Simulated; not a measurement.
## Predicting a coupling of KNiF3 from a short series in U

One exchange coupling of KNiF3 was computed for several values of U. Fit a simple law to all rows but one, and predict the row left out.

Program: an electronic-structure code. Level of theory: PBEsol with U = 6 eV on Ni d; plane-wave spin-polarised DFT, collinear, default PAW files, exchange couplings from one run's states. Results are calculated unless marked as measured.

The database entry behind the starting cell differs from later determinations by our own check (about 0.35 % short), so it need not match the best structure at ambient conditions.

## Step 1: Starting point

The structure is cubic, space group Pm-3m (No. 221). Conventional cell: a = 4.000 Å, b = 4.000 Å, c = 4.000 Å, α = 90.00°, β = 90.00°, γ = 90.00°. Nearest to K lie 12 F at 2.83 Å. Nearest to Ni lie 6 F at 2.00 Å. Nearest to F lie 2 Ni at 2.00 Å and 4 K at 2.83 Å. Farther neighbours and most contacts between anions are not listed.

## Step 2: The reference run

Contents of input.yaml:

```yaml
crystal:
  lattice:
    - [8.0, 0.0, 0.0]
    - [4.0, 4.0, 0.0]
    - [4.0, 0.0, 4.0]
  atoms:
    - { symbol: K, position: [0.0, 0.0, 0.0] }
    - { symbol: K, position: [0.5, 0.0, 0.0] }
    - { symbol: Ni, position: [0.75, 0.5, 0.5], spin: 1.7 }
    - { symbol: Ni, position: [0.25, 0.5, 0.5], spin: -1.7 }
    - { symbol: F, position: [0.0, 0.5, 0.0] }
    - { symbol: F, position: [0.5, 0.5, 0.0] }
    - { symbol: F, position: [0.5, 0.5, 0.5] }
    - { symbol: F, position: [0.0, 0.5, 0.5] }
    - { symbol: F, position: [0.0, 0.0, 0.5] }
    - { symbol: F, position: [0.5, 0.0, 0.5] }
magnetization:
  spin_polarized: true
kpoints:
  mp_grid: { grid: [4, 8, 8] }
  band_path:
    path:
      - [0.0, 0.0, 0.0]
      - [0.0, 0.5, 0.0]
      - [0.25, 0.625, 0.25]
      - [0.75, 0.75, 0.375]
      - [0.0, 0.0, 0.0]
      - [0.5, 0.5, 0.5]
      - [0.5, 0.75, 0.25]
    npoints: 11
hamiltonian:
  xc: pbesol
  hubbard:
    sites: [{ species: Ni, l: d, u_eff: 6.0, starting_ns: occupation_matrices }]
scf:
  occupations: { method: fermi_dirac, width: 0.1 }
  lower_state_search: "off"
output:
  write_bands: true
  eigenstates:
    nscf_kmesh: { grid: [4, 8, 8] }
    top_band: c96
    exchange_couplings: { magnetic: [{ species: Ni }] }
checkpoint:
  read: ground.run
```

On the command line:

```
$ dft run input.yaml --threads 8 --pin off --max-ram 15360MiB --backend cpu --events-out ev --progress --plain --runs-dir out
```

Numbers of over 12 decimals in the logs are rounded to 6 here.

What it wrote:

```text
[...]
k-point 0 ↑: bands = [... 44 lower, 3.6894, 3.7911, 3.7911, 3.7911, 9.8737, 9.8737, 10.1051, 13.8630, ... 8 higher]
  k-point 1 ↑: bands = [... 44 lower, 3.7388, 3.7656, 3.7825, 3.7825, 9.7803, 9.8739, 10.4128, 13.9743, ... 8 higher]
  k-point 2 ↑: bands = [... 44 lower, 3.6789, 3.7086, 3.8126, 3.8126, 9.5650, 9.8744, 11.2445, 14.0846, ... 8 higher]
  k-point 18 ↓: bands = [... 44 lower, 3.6861, 3.6861, 3.9984, 3.9984, 9.6756, 9.6756, 12.5603, 12.6619, ... 8 higher]
Occupation matrices written to <dir>
[key lines of the parts left out:]
SCF converged after 16 iterations
Magnetization: 0.0000 μB (48.0000 up, 48.0000 down)
Free energy (F): -19447.944535 eV
Fermi energy:    6.738012 eV
```

Run time: 89 s. Hardware: 8 threads of Arm Neoverse V2, shared host; peak memory 2.4 GiB.

The state is antiferromagnetic, the couplings are taken by the formula for constrained moments, and E = −Σ J_ij e_i·e_j over ordered pairs of unit vectors. The series follows the Ni–Ni pairs at 4.00 Å that are the strongest in this run. The other runs read the same saved state with another U_eff and converge it again.

## Step 3: The series

| U (eV) | J (meV) | mean-field temperature (K) | largest moment (μB) | cheapest rotation on the mesh | gap |
| --- | --- | --- | --- | --- | --- |
| 0 | -15.17 | 714 | 1.50 | not negative | open |
| 3.6 | ? | ? | ? | ? | ? |
| 6 | -5.769 | 262 | 1.72 | not negative | open |
| 8.4 | -3.906 | 177 | 1.76 | not negative | open |

The cheapest rotation is the lowest energy of a small turn of the moments; a negative one marks a state that is not the lowest by its couplings. Wanted: J at U = 3.6 eV.

## Step 4: The fit

As a first guess: antiferromagnetic exchange by virtual hops, direct or through an anion, goes as t²/(U + Δ) in its simplest form, with a hopping t and an offset Δ that U does not change. Then 1/|J| is a straight line in U: 1/|J| = a + b U.

| x = U | y = 1/\|J\| | x − x̄ | y − ȳ | fit |
| --- | --- | --- | --- | --- |
| 0 | 0.06592 | -4.8 | -0.0992 | 0.06083 |
| 6 | 0.1733 | 1.20 | 0.00825 | 0.1912 |
| 8.4 | 0.2560 | 3.60 | 0.0909 | 0.2433 |

With x̄ = 4.8 and ȳ = 0.1651, least squares gives b = Σ(x − x̄)(y − ȳ)/Σ(x − x̄)² = 0.02172 and a = ȳ − b x̄ = 0.06083. At x = 3.6 the line gives y = 0.1390, so J = -7.19 meV.

## Step 5: What came out

```json
{"J predicted by the fit": "-7.19 meV", "J of the withheld run": "-8.54 meV", "mean-field temperature of the withheld run": "390 K", "largest moment of the withheld run": "1.67 μB", "its cheapest rotation and gap": "not negative, open"}
```

**Reading.** The fit predicts -7.19 meV, and the withheld run gave -8.54 meV: a miss of 16 %. The line holds the rows used within 10 % of J, so the simple law is only rough over this range. No offset Δ is read from this fit.

**Limits.** Temperatures are mean-field values for classical spins, which lie above the model's own transition. Against total energies, these couplings put the other orders at 22 meV («antiferro q=(0,1/2,1/2) +−», self-consistent 22), 45 meV («antiferro q=(0,0,1/2) +−», self-consistent 46) and 69 meV («ferro +», self-consistent 72) a magnetic atom above «antiferro q=(1/2,1/2,1/2) +−» (free energies at a smearing of 0.1 eV; pairs out to 11.3 Å, the last 1 Å of which moves the sums by up to 1.0e-4 meV; q in fractions of the reciprocal vectors of the smallest cell). The cell is a database entry; whether it is the phase that this substance takes at low temperature was not checked, so the results belong to this structure alone. The program's own search for lower states was off in the run that this rests on.

[Logs and program files are shortened in this print: banners, set-up blocks, solver, clock and traceback lines can be left out without a mark of their own.]

[Logs are printed without paths, hosts, clocks, repeated set-up lines and the standing remarks that a program may print on its own settings, such as how far it seeks lower states.]

[Hosts, paths, dates, database ids (printed as entryN), source tags and the programs' standing remarks are cut or masked in the printed files.]

[Where a cell is said to come from a database of computed structures, the database is the Materials Project.]
